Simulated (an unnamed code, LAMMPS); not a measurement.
**Charge trapping in a frame of Zn2+ TFSI- in ethylene carbonate and acetonitrile from 300 K (568 atoms)**

Does an extra electron or hole in a frame of Zn2+ TFSI- in ethylene carbonate and acetonitrile from 300 K (568 atoms) stay spread out, or do the atoms trap it?

Method: Kohn-Sham DFT, revPBE+D3(BJ), PAW (set soft_2), plane waves, in the unnamed code.

## (1) The starting structure

The cell holds 568 atoms: 35 N, 48 S, 135 O, 109 C, 144 F, 85 H and 12 Zn. Cell: a = 20.230 Å, b = 20.230 Å, c = 20.230 Å, α = 90.0°, β = 90.0°, γ = 90.0°. 13 ethylene carbonate, 11 acetonitrile, 12 Zn2+, 24 TFSI- placed at random, at 1.83 g/cm³; overlaps pushed apart, then 10 ps at 550 K with divalent ions of Li, Roberts, Chakravorty and Merz (J. Chem. Theory Comput. 9, 2733 (2013)); MMFF94 bonds, angles, torsions, charges and radii (Halgren, J. Comput. Chem. 17, 490 (1996)) in harmonic and 12-6 forms; charges of ions scaled by 0.8. Snapshot after 30 ps at 300 K and fixed volume.

What the set-up can't give: The network of contacts between molecules at the start is that of the classical potential that made the cell, and needn't be the one that DFT or experiment would give. Only the Γ point is sampled, in a cell whose shortest periodic width is 20 Å. The liquid is relaxed first, so the results are those of a frozen frame at zero temperature.

## (2) Single point at the start

The forces at the start show how far the geometry lies from a minimum of this functional.

input.yaml reads:

```yaml
crystal:
  lattice:
    - [20.23004, 0.0, 0.0]
    - [0.0, 20.23004, 0.0]
    - [0.0, 0.0, 20.23004]
  atoms:
    - { symbol: "N", position: [0.33179, 0.04864, 0.53167] }
    - { symbol: S, position: [0.35355, 0.99992, 0.47542] }
    - { symbol: O, position: [0.32655, 0.01806, 0.41056] }
    - { symbol: O, position: [0.34839, 0.92898, 0.49561] }
    - { symbol: C, position: [0.44177, 0.01131, 0.46891] }
    - { symbol: F, position: [0.47896, 0.97722, 0.50982] }
    - { symbol: F, position: [0.46013, 0.07749, 0.47406] }
    - { symbol: F, position: [0.46308, 0.99662, 0.40602] }
    - { symbol: S, position: [0.36382, 0.02704, 0.59976] }
    - { symbol: O, position: [0.43182, 0.04521, 0.60779] }
    - { symbol: O, position: [0.34829, 0.96582, 0.63308] }
    - { symbol: C, position: [0.32751, 0.09325, 0.64598] }
    - { symbol: F, position: [0.26269, 0.08666, 0.65775] }
    - { symbol: F, position: [0.33728, 0.15623, 0.62194] }
    - { symbol: F, position: [0.35504, 0.09492, 0.7094] }
    - { symbol: "N", position: [0.98863, 0.48616, 0.00198] }
    - { symbol: S, position: [0.95086, 0.45327, 0.05981] }
    - { symbol: O, position: [0.99665, 0.42144, 0.10661] }
    - { symbol: O, position: [0.89433, 0.41274, 0.04461] }
    - { symbol: C, position: [0.9192, 0.52601, 0.10484] }
    - { symbol: F, position: [0.85022, 0.51722, 0.11244] }
    - { symbol: F, position: [0.93072, 0.58311, 0.07094] }
    - { symbol: F, position: [0.94558, 0.52957, 0.16786] }
    - { symbol: S, position: [0.05765, 0.51269, 0.02499] }
    - { symbol: O, position: [0.11187, 0.46714, 0.01845] }
    - { symbol: O, position: [0.06417, 0.54874, 0.0894] }
    - { symbol: C, position: [0.06893, 0.57402, 0.96183] }
    - { symbol: F, position: [0.12551, 0.61047, 0.96584] }
    - { symbol: F, position: [0.01507, 0.61719, 0.96666] }
    - { symbol: F, position: [0.06936, 0.54673, 0.9001] }
    - { symbol: "N", position: [0.88945, 0.55146, 0.56087] }
    - { symbol: S, position: [0.85612, 0.5913, 0.61991] }
    [... 530 atom lines left out ...]
    - { symbol: Zn, position: [0.8916, 0.98691, 0.41545] }
    - { symbol: Zn, position: [0.75986, 0.50385, 0.70808] }
    - { symbol: Zn, position: [0.01121, 0.21132, 0.59982] }
    - { symbol: Zn, position: [0.74634, 0.40411, 0.2546] }
    - { symbol: Zn, position: [0.69039, 0.79666, 0.36289] }
    - { symbol: Zn, position: [0.11991, 0.80319, 0.86846] }
kpoints:
  mp_grid: { grid: [1, 1, 1] }
hamiltonian:
  xc: revpbe
  dispersion: d3bj
scf:
  occupations: { method: fermi_dirac, width: 0.05 }
output:
  forces: true
```

Launch:

```
> dft run input.yaml --threads 32 --pin off --max-ram 143360MiB --backend cuda --events-out ev --progress --plain --runs-dir out
```

Numbers of over 12 decimals in the logs are rounded to 6 here.

What it wrote:

```text
[...]
Pseudopotentials: kind: paw
Pseudopotential: N, paw, valence charge 5, recommended cutoff 420 eV (normal), N.paw
Pseudopotential: S, paw, valence charge 6, recommended cutoff 420 eV (normal), S.paw
Pseudopotential: O, paw, valence charge 6, recommended cutoff 420 eV (normal), O.paw
Pseudopotential: C, paw, valence charge 4, recommended cutoff 420 eV (normal), C.paw
Pseudopotential: F, paw, valence charge 7, recommended cutoff 420 eV (normal), F.paw
Pseudopotential: H, paw, valence charge 1, recommended cutoff 420 eV (normal), H.paw
Pseudopotential: Zn, paw, valence charge 12, recommended cutoff 420 eV (normal), Zn.paw
[... 5 lines on functional and potentials left out ...]
device memory: the entry about to start is reckoned to put 34.5 GiB on a device that reports 182.5 GiB free
GPU FFT provider: cuFFT
GPU libraries: cuBLAS 13.8.1, cuFFT 12.4.0, cuSOLVER 12.3.2
GPU matrix products: emulated (plane waves: as basis.precision tells), large ones in fixed point in workspaces of 1.00 GiB
Crystal: 568 atoms, lattice volume = 8279.235 Å³
Basis set: ecut = 420 eV, 161931 PW (Γ), exchange–correlation on 288×288×288 points (8 copies of the dense FFT grid, shifted against one another)
Bands: 2041, of which v1, the nominal top of the filled ones, is band 1473 counted from 1 (1472 counted from 0)
Symmetry: 1 space group operations
Space group: P1 (ITA 1), of the structure as read, at distance tolerance 2.0e-4 Å
k-points: 1
[... 21 lines on functional and potentials left out ...]
Initial density: superposition of atomic densities (neutral atoms: chi_scale 0, normalization atom), corrected by the library's trained network
Initial wavefunctions: pseudopotential atomic-orbital guess
GPU buffer pool allocated for 2985984 grid points (all kernels)
GPU transforms: local potential and band sums: pruned to the plane-wave sphere, on 135×135×135
[...]
SCF iter   1: F=—  HF=-318802.510683 eV  |F-HF|=—  |Δ(HF+E_count)|=         —  Δρ=7.56e-3  dr2=5.53e0  ethr=1.77e-3  ⟨swp⟩=6.0  Hψ=8621  notcnv=0  defer=466
preconditioner: auto → Resta (q_TF=auto, 2.297 Å⁻¹)  ε∞=2.7  [insulator: Δε(μ)=3.928 eV  Ē_g=17.135 eV  σ=0.050 eV  W_gap=1.00  n_scr=1742 (ndim 8)  ℏωp=22.2 eV  f_vac=0.347  D(μ)=0.00/eV (n_scr^D=0)  ε∞_Penn≈2.7  vacuum switching on, ρ_ref=2.1e-2 e/Å³]
SCF iter   2: F=—  HF=-318801.194730 eV  |F-HF|=—  |Δ(HF+E_count)|=    1.32e0  Δρ=3.97e-3  dr2=9.93e-1  ethr=1.88e-4  ⟨swp⟩=2.0  Hψ=3597  notcnv=0  defer=564
SCF iter   3: F=—  HF=-318801.202624 eV  |F-HF|=—  |Δ(HF+E_count)|=   7.89e-3  Δρ=1.79e-3  dr2=2.57e-1  ethr=3.37e-5  ⟨swp⟩=2.0  Hψ=2775  notcnv=0  defer=230
automatic band count: iteration 3 solves 1707 bands in place of 2041: the levels show a gap, and the empty bands left out lie too high to hold charge; the band table lists the bands solved (type scf.n_extra_bands for more)
SCF iter   4: F=—  HF=-318801.207693 eV  |F-HF|=—  |Δ(HF+E_count)|=   5.07e-3  Δρ=7.97e-4  dr2=5.83e-2  ethr=8.71e-6  ⟨swp⟩=2.0  Hψ=2773  notcnv=0  defer=230
SCF iter   5: F=—  HF=-318801.201261 eV  |F-HF|=—  |Δ(HF+E_count)|=   6.43e-3  Δρ=3.03e-4  dr2=6.18e-3  ethr=1.98e-6  ⟨swp⟩=2.0  Hψ=3195  notcnv=0  defer=227
[...]
SCF iter   9: F=—  HF=-318801.215669 eV  |F-HF|=—  |Δ(HF+E_count)|=   9.27e-6  Δρ=6.99e-6  dr2=3.26e-6  ethr=8.29e-10  ⟨swp⟩=2.0  Hψ=2792  notcnv=0  defer=227
SCF iter  10: F=-318801.215671 eV  HF=-318801.215671 eV  |F-HF|=1.04e-7  |Δ(HF+E_count)|=   1.66e-6  Δρ=2.59e-6  dr2=4.23e-7  ethr=3.39e-11  ⟨swp⟩=4.0  Hψ=5143  notcnv=0
SCF 1 converged in 10 iterations: F = -318801.215671 eV  dr2 = 4.23e-7
[...]
SCF converged after 10 iterations
Free energy (F): -318801.215671 eV
Harris-Foulkes:  -318801.215671 eV  (|F-HF|=1.04e-7)
Internal energy: -318801.215671 eV  (E = F + TS)
E sigma→0 (E₀):  -318801.215671 eV
Fermi energy:    2.295806 eV
--- Per-component energies (eV) ---
[...]
Σ components = -318801.215671   (vs F -318801.215671, Δ=0.00e0)
--- Forces (eV/Å), atoms counted from 1 ---
[... 568 lines of forces left out ...]
  max |Σ_I F_I| component: 6.27e-4 eV/Å
```

Elapsed: 4.8 s, on 1 × NVIDIA GB200 with 32 threads of Arm Neoverse V2, shared host; peak memory 2.4 GiB.

That memory is the host's; the program planned 34.5 GiB on the GPU.

The r.m.s. force at the start is 1.2 eV/Å.

## (3) Relaxation

With the cell held, the atoms are moved downhill towards a nearby minimum.

input.yaml reads:

```yaml
crystal:
  lattice:
    - [20.23004, 0.0, 0.0]
    - [0.0, 20.23004, 0.0]
    - [0.0, 0.0, 20.23004]
  atoms:
    [... the 568 atom lines of step 2 ...]
kpoints:
  mp_grid: { grid: [1, 1, 1] }
hamiltonian:
  xc: revpbe
  dispersion: d3bj
scf:
  occupations: { method: fermi_dirac, width: 0.05 }
output:
  forces: true
relax:
  f_tol: 0.06
  max_steps: 150
```

What it wrote:

```text
[...]
Crystal: 568 atoms, lattice volume = 8279.235 Å³
Basis set: ecut = 420 eV, 161931 PW (Γ), exchange–correlation on 288×288×288 points (8 copies of the dense FFT grid, shifted against one another)
Bands: 2041, of which v1, the nominal top of the filled ones, is band 1473 counted from 1 (1472 counted from 0)
Symmetry: 1 space group operations
[...]
k-points: 1
[...]
SCF iter   1: F=—  HF=-318802.510686 eV  |F-HF|=—  |Δ(HF+E_count)|=         —  Δρ=7.56e-3  dr2=5.53e0  ethr=1.77e-3  ⟨swp⟩=6.0  Hψ=8621  notcnv=0  defer=466
[...]
SCF 1 converged in 8 iterations: F = -318801.215659 eV  dr2 = 2.40e-5
[...]
relax step   8: F+E_penalty+E_count = -318852.86058475 eV  Δ(F+E_penalty+E_count) = -9.184e-1 eV  max|allowed force component| = 8.491e-1 eV/Å  Δτ_max = 0.1938 Å  (8 SCF iters, dr2 threshold 1.00e-4 eV, accepted)
[... from here on, the SCF cycles and remarks between the steps are left out ...]
relax step  17: F+E_penalty+E_count = -318856.66330963 eV  Δ(F+E_penalty+E_count) = -2.687e-1 eV  max|allowed force component| = 6.252e-1 eV/Å  Δτ_max = 0.1931 Å  (8 SCF iters, dr2 threshold 1.00e-4 eV, accepted)
relax step  26: F+E_penalty+E_count = -318858.05951555 eV  Δ(F+E_penalty+E_count) = -9.276e-2 eV  max|allowed force component| = 9.812e-1 eV/Å  Δτ_max = 0.1462 Å  (7 SCF iters, dr2 threshold 1.00e-4 eV, accepted)
relax step  35: F+E_penalty+E_count = -318858.83873594 eV  Δ(F+E_penalty+E_count) = -4.243e-2 eV  max|allowed force component| = 4.511e-1 eV/Å  Δτ_max = 0.1075 Å  (6 SCF iters, dr2 threshold 1.00e-4 eV, accepted)
relax step  44: F+E_penalty+E_count = -318859.17985486 eV  Δ(F+E_penalty+E_count) = -2.246e-2 eV  max|allowed force component| = 4.647e-1 eV/Å  Δτ_max = 0.0554 Å  (6 SCF iters, dr2 threshold 1.00e-4 eV, accepted)
relax step  53: F+E_penalty+E_count = -318859.31617552 eV  Δ(F+E_penalty+E_count) = -9.490e-3 eV  max|allowed force component| = 2.304e-1 eV/Å  Δτ_max = 0.0392 Å  (5 SCF iters, dr2 threshold 1.00e-4 eV, accepted)
relax step  62: F+E_penalty+E_count = -318859.42452883 eV  Δ(F+E_penalty+E_count) = -1.199e-2 eV  max|allowed force component| = 2.268e-1 eV/Å  Δτ_max = 0.0770 Å  (6 SCF iters, dr2 threshold 5.28e-5 eV, accepted)
relax step  69: F+E_penalty+E_count = -318859.55618406 eV  Δ(F+E_penalty+E_count) = -2.110e-2 eV  max|allowed force component| = 2.458e-1 eV/Å  Δτ_max = 0.1209 Å  (7 SCF iters, dr2 threshold 5.28e-5 eV, accepted)
relax step  70: F+E_penalty+E_count = -318859.57303848 eV  Δ(F+E_penalty+E_count) = -1.685e-2 eV  max|allowed force component| = 4.156e-1 eV/Å  Δτ_max = 0.1935 Å  (8 SCF iters, dr2 threshold 4.86e-5 eV, accepted)
relax step  71: F+E_penalty+E_count = -318859.59101705 eV  Δ(F+E_penalty+E_count) = -1.798e-2 eV  max|allowed force component| = 3.389e-1 eV/Å  Δτ_max = 0.0478 Å  (6 SCF iters, dr2 threshold 1.00e-4 eV, accepted)
relax step  72: F+E_penalty+E_count = -318859.62171534 eV  Δ(F+E_penalty+E_count) = -3.070e-2 eV  max|allowed force component| = 2.369e-1 eV/Å  Δτ_max = 0.0951 Å  (6 SCF iters, dr2 threshold 7.64e-5 eV, accepted)
relax step  73: F+E_penalty+E_count = -318859.65165893 eV  Δ(F+E_penalty+E_count) = -2.994e-2 eV  max|allowed force component| = 2.396e-1 eV/Å  Δτ_max = 0.1597 Å  (7 SCF iters, dr2 threshold 2.74e-5 eV, accepted)
relax step  74: F+E_penalty+E_count = -318859.67280399 eV  Δ(F+E_penalty+E_count) = -2.115e-2 eV  max|allowed force component| = 4.131e-1 eV/Å  Δτ_max = 0.1942 Å  (8 SCF iters, dr2 threshold 2.80e-5 eV, accepted)
relax step  75: F+E_penalty+E_count = -318859.68733133 eV  Δ(F+E_penalty+E_count) = -1.453e-2 eV  max|allowed force component| = 3.759e-1 eV/Å  Δτ_max = 0.0758 Å  (6 SCF iters, dr2 threshold 1.00e-4 eV, accepted)
relax step  76: F+E_penalty+E_count = -318859.70905424 eV  Δ(F+E_penalty+E_count) = -2.172e-2 eV  max|allowed force component| = 1.847e-1 eV/Å  Δτ_max = 0.0790 Å  (6 SCF iters, dr2 threshold 1.00e-4 eV, accepted)
relax step  77: F+E_penalty+E_count = -318859.72137245 eV  Δ(F+E_penalty+E_count) = -1.232e-2 eV  max|allowed force component| = 2.582e-1 eV/Å  Δτ_max = 0.1134 Å  (7 SCF iters, dr2 threshold 8.24e-6 eV, accepted)
relax step  78: F+E_penalty+E_count = -318859.72828778 eV  Δ(F+E_penalty+E_count) = -6.915e-3 eV  max|allowed force component| = 2.107e-1 eV/Å  Δτ_max = 0.0452 Å  (6 SCF iters, dr2 threshold 1.61e-5 eV, accepted)
relax step  79: F+E_penalty+E_count = -318859.73464755 eV  Δ(F+E_penalty+E_count) = -6.360e-3 eV  max|allowed force component| = 1.271e-1 eV/Å  Δτ_max = 0.0223 Å  (5 SCF iters, dr2 threshold 2.95e-5 eV, accepted)
relax step  80: F+E_penalty+E_count = -318859.67681567 eV  Δ(F+E_penalty+E_count) = +5.783e-2 eV  max|allowed force component| = 3.017e-1 eV/Å  Δτ_max = 0.2000 Å  (8 SCF iters, dr2 threshold 5.88e-6 eV, rejected (line search))
relax step  81: F+E_penalty+E_count = -318859.74514455 eV  Δ(F+E_penalty+E_count) = -1.050e-2 eV  max|allowed force component| = 4.854e-2 eV/Å  Δτ_max = 0.0654 Å  (10 SCF iters, accepted)
SCF converged after 10 iterations
Free energy (F): -318859.745145 eV
[...]
Internal energy: -318859.745145 eV  (E = F + TS)
E sigma→0 (E₀):  -318859.745145 eV
Fermi energy:    2.342696 eV
[...]
--- Forces (eV/Å), atoms counted from 1 ---
[... 568 lines of forces left out ...]
  max |Σ_I F_I| component: 3.95e-4 eV/Å
--- Relaxed structure (81 steps of the walk, 78 accepted, 0 SCFs on fresh bases) ---
  F+E_penalty+E_count = -318859.74514455 eV   max|allowed force component| = 4.854e-2 eV/Å
  atoms:
[... 568 atom lines left out ...]
```

Run time: 6.6 min. Hardware: 1 × NVIDIA GB200 with 32 threads; peak memory 2.5 GiB; 27 min of CPU time.

The relaxation converged after 81 steps, 58.5 eV below its start, with a largest force component of 0.049 eV/Å.

## (4) Single point at the relaxed geometry

The electronic structure is read at the final geometry, in a run of its own.

input.yaml reads:

```yaml
crystal:
  lattice:
    - [20.23004, 0.0, 0.0]
    - [0.0, 20.23004, 0.0]
    - [0.0, 0.0, 20.23004]
  atoms:
    - { symbol: "N", position: [0.34293, 0.02983, 0.47483] }
    - { symbol: S, position: [0.38911, 0.00132, 0.41876] }
    - { symbol: O, position: [0.35354, 0.00014, 0.35639] }
    - { symbol: O, position: [0.42918, 0.94334, 0.43706] }
    - { symbol: C, position: [0.45343, 0.06785, 0.40579] }
    - { symbol: F, position: [0.48698, 0.0805, 0.46182] }
    [... 556 atom lines left out ...]
    - { symbol: Zn, position: [0.87277, 0.99669, 0.40966] }
    - { symbol: Zn, position: [0.75206, 0.54057, 0.7441] }
    - { symbol: Zn, position: [0.9569, 0.22474, 0.62377] }
    - { symbol: Zn, position: [0.73722, 0.38765, 0.24082] }
    - { symbol: Zn, position: [0.7086, 0.77372, 0.3287] }
    - { symbol: Zn, position: [0.19267, 0.80533, 0.85576] }
kpoints:
  mp_grid: { grid: [1, 1, 1] }
hamiltonian:
  xc: revpbe
  dispersion: d3bj
scf:
  occupations: { method: fermi_dirac, width: 0.05 }
output:
  forces: true
  stress: true
  populations: true
  dos:
    method: { smearing: { sigma: 0.08 } }
    de: 0.1
    projected: { site_lists: { C: [C], F: [F], H: [H], "N": ["N"], O: [O] } }
  eigenvalues: true
  write_density: true
  write_potential: true
  volumetric_format: npy
```

What it wrote:

```text
[...]
GPU FFT provider: cuFFT
GPU libraries: cuBLAS 13.8.1, cuFFT 12.4.0, cuSOLVER 12.3.2
[...]
Crystal: 568 atoms, lattice volume = 8279.235 Å³
Basis set: ecut = 420 eV, 161931 PW (Γ), exchange–correlation on 288×288×288 points (8 copies of the dense FFT grid, shifted against one another)
Bands: 2041, of which v1, the nominal top of the filled ones, is band 1473 counted from 1 (1472 counted from 0)
Symmetry: 1 space group operations
[...]
k-points: 1
[...]
GPU buffer pool allocated for 2985984 grid points (all kernels)
[...]
SCF iter   1: F=—  HF=-318860.422383 eV  |F-HF|=—  |Δ(HF+E_count)|=         —  Δρ=6.90e-3  dr2=3.58e0  ethr=1.77e-3  ⟨swp⟩=6.0  Hψ=9209  notcnv=0  defer=145
[...]
SCF iter  11: F=-318859.745043 eV  HF=-318859.745043 eV  |F-HF|=6.81e-9  |Δ(HF+E_count)|=   1.21e-7  Δρ=7.11e-7  dr2=3.58e-8  ethr=3.39e-12  ⟨swp⟩=19.0  Hψ=16935  notcnv=0
SCF 1 converged in 11 iterations: F = -318859.745043 eV  dr2 = 3.58e-8
[...]
WARN: The output density's exchange-correlation potential varies sharply where the density is thin. Do not read a vacuum level from v_tot or v_xc, or from such a field of the output density. On a cell that repeats whose density bears no net charge and no dipole along the vacuum's axis use v_es (v_loc + v_h of the components); [...]
SCF converged after 11 iterations
Free energy (F): -318859.745043 eV
[...]
Internal energy: -318859.745043 eV  (E = F + TS)
E sigma→0 (E₀):  -318859.745043 eV
Fermi energy:    2.342379 eV
[...]
--- Forces (eV/Å), atoms counted from 1 ---
[... 568 lines of forces left out ...]
  max |Σ_I F_I| component: 9.53e-5 eV/Å
--- Stress (GPa, compression-positive) ---
        0.002416      -0.045947       0.089494
       -0.045947       0.193446      -0.075219
        0.089494      -0.075220       0.066796
  P = ⅓ Tr σ = 0.0876 GPa (0.876 kbar)
--- Band table (eV) ---
[... left out ...]
--- Löwdin populations: 568 sites ---
  site symbol       q [e]
[... 568 lines, one an atom, left out ...]
  spilling = 0.014928 (of n_electrons = 2946.000000)
```

Wall time 10 s (1 × NVIDIA GB200 with 32 threads); peak memory 4.1 GiB.

That memory is the host's; the program planned 35.1 GiB on the GPU.

The program notes that the exchange-correlation potential is rough where the density is thin.

The run gave:

* free energy: -318859.7450 eV
* free energy per atom: -561.3728 eV/atom
* SCF cycles: 11
* pressure: 0.08755 GPa
* r.m.s. force component: 0.00739 eV/Å
* longest force: 0.06104 eV/Å
* Fermi energy: 2.342 eV
* gap (highest filled to lowest empty level): 4.293 eV
* spilling of the projection: 0.01493

Löwdin charges by element (they lack the spilled electrons, 0.077 e an atom on average):

| element | coordination | atoms | mean charge (e) | spread | least | most |
| --- | --- | --- | --- | --- | --- | --- |
| C | all | 109 | 0.367 | 0.422 | -0.470 | 0.761 |
| F | all | 144 | -0.208 | 0.0111 | -0.235 | -0.180 |
| H | all | 85 | 0.242 | 0.0205 | 0.204 | 0.279 |
| N | all | 35 | -0.697 | 0.275 | -0.921 | -0.257 |
| O | all | 135 | -0.626 | 0.202 | -0.824 | -0.219 |
| S | all | 48 | 2.16 | 0.0148 | 2.13 | 2.19 |
| Zn | all | 12 | 1.54 | 0.0053 | 1.53 | 1.55 |

Density of states as counts of states in windows of 1 eV (from the Fermi level), total and some projections:

| from (eV) | to (eV) | total | O p | F p | C p | N p |
| --- | --- | --- | --- | --- | --- | --- |
| -18 | -17 | 0.0 | 0.0 | 0.0 | 0.0 | 0.0 |
| -17 | -16 | 2.3 | 0.0 | 0.0 | 0.6 | 0.0 |
| -16 | -15 | 69.9 | 5.2 | 2.9 | 8.3 | 3.0 |
| -15 | -14 | 61.1 | 1.1 | 17.0 | 3.5 | 2.6 |
| -14 | -13 | 66.7 | 8.2 | 18.5 | 5.0 | 4.6 |
| -13 | -12 | 24.9 | 3.6 | 6.6 | 3.2 | 1.3 |
| -12 | -11 | 125.6 | 15.1 | 46.2 | 26.6 | 2.8 |
| -11 | -10 | 203.7 | 11.1 | 118.3 | 35.5 | 4.8 |
| -10 | -9 | 121.7 | 43.5 | 6.5 | 22.7 | 6.4 |
| -9 | -8 | 133.3 | 46.3 | 6.4 | 24.9 | 6.3 |
| -8 | -7 | 396.8 | 56.3 | 195.5 | 36.9 | 11.0 |
| -7 | -6 | 375.7 | 49.0 | 232.4 | 20.6 | 6.1 |
| -6 | -5 | 230.2 | 69.1 | 88.6 | 23.5 | 19.8 |
| -5 | -4 | 214.4 | 148.6 | 8.3 | 11.7 | 24.9 |
| -4 | -3 | 234.2 | 153.6 | 14.9 | 13.3 | 27.8 |
| -3 | -2 | 57.1 | 29.6 | 2.1 | 1.8 | 19.6 |
| -2 | 1 | 0.0 | 0.0 | 0.0 | 0.0 | 0.0 |
| 1 | 2 | 0.1 | 0.0 | 0.0 | 0.0 | 0.0 |
| 2 | 3 | 67.2 | 5.6 | 0.6 | 23.8 | 13.0 |
| 3 | 4 | 148.7 | 23.2 | 5.8 | 30.2 | 5.2 |
| 4 | 5 | 192.0 | 27.5 | 10.8 | 33.1 | 5.5 |

The curve was stored every 0.100 eV, coarse against its broadening of 0.08 eV, so these counts are rough.

Between -26 and -18 eV lie 340 more states.

The stored curve holds about 2658 of the 2946 electrons; the rest, give or take the few that broadening carries across the Fermi level, lie in deeper levels below its range.

Not all projections were asked for or kept, so they needn't add up to the total.

The levels nearest the highest filled one (over half full), pooled over k-points and spins:

| level less the highest filled one (eV) | occupation |
| --- | --- |
| -0.308 | 2 |
| -0.243 | 2 |
| -0.179 | 2 |
| -0.155 | 2 |
| -0.0166 | 2 |
| 0 | 2 |
| 4.29 | 0 |
| 4.40 | 0 |
| 4.47 | 0 |
| 4.48 | 0 |
| 4.54 | 0 |
| 4.58 | 0 |

Between filled and empty levels lie 4.29 eV (at Γ alone); a semilocal functional tends to put such gaps too low. In a disordered cell it changes from sample to sample and from frame to frame. Mean Löwdin charges: C +0.37, F -0.21, H +0.24, N -0.70, O -0.63, S +2.16 e (they miss 1.5 % of the electrons, so they add up to more than the cell's charge).

(Part 1 of 3 ends here.)

[Logs are printed without paths, hosts, clocks, repeated set-up lines and the standing remarks that a program may print on its own settings, such as how far it seeks lower states.]

[Hosts, paths, dates, database ids (printed as entryN), source tags and the programs' standing remarks are cut or masked in the printed files.]

[The MMFF94 radii named for the starting cell were scaled by 0.96; in molecules described by MMFF94, hydrogen bound to N, O or S took a small fixed 12-6 site in their place.]
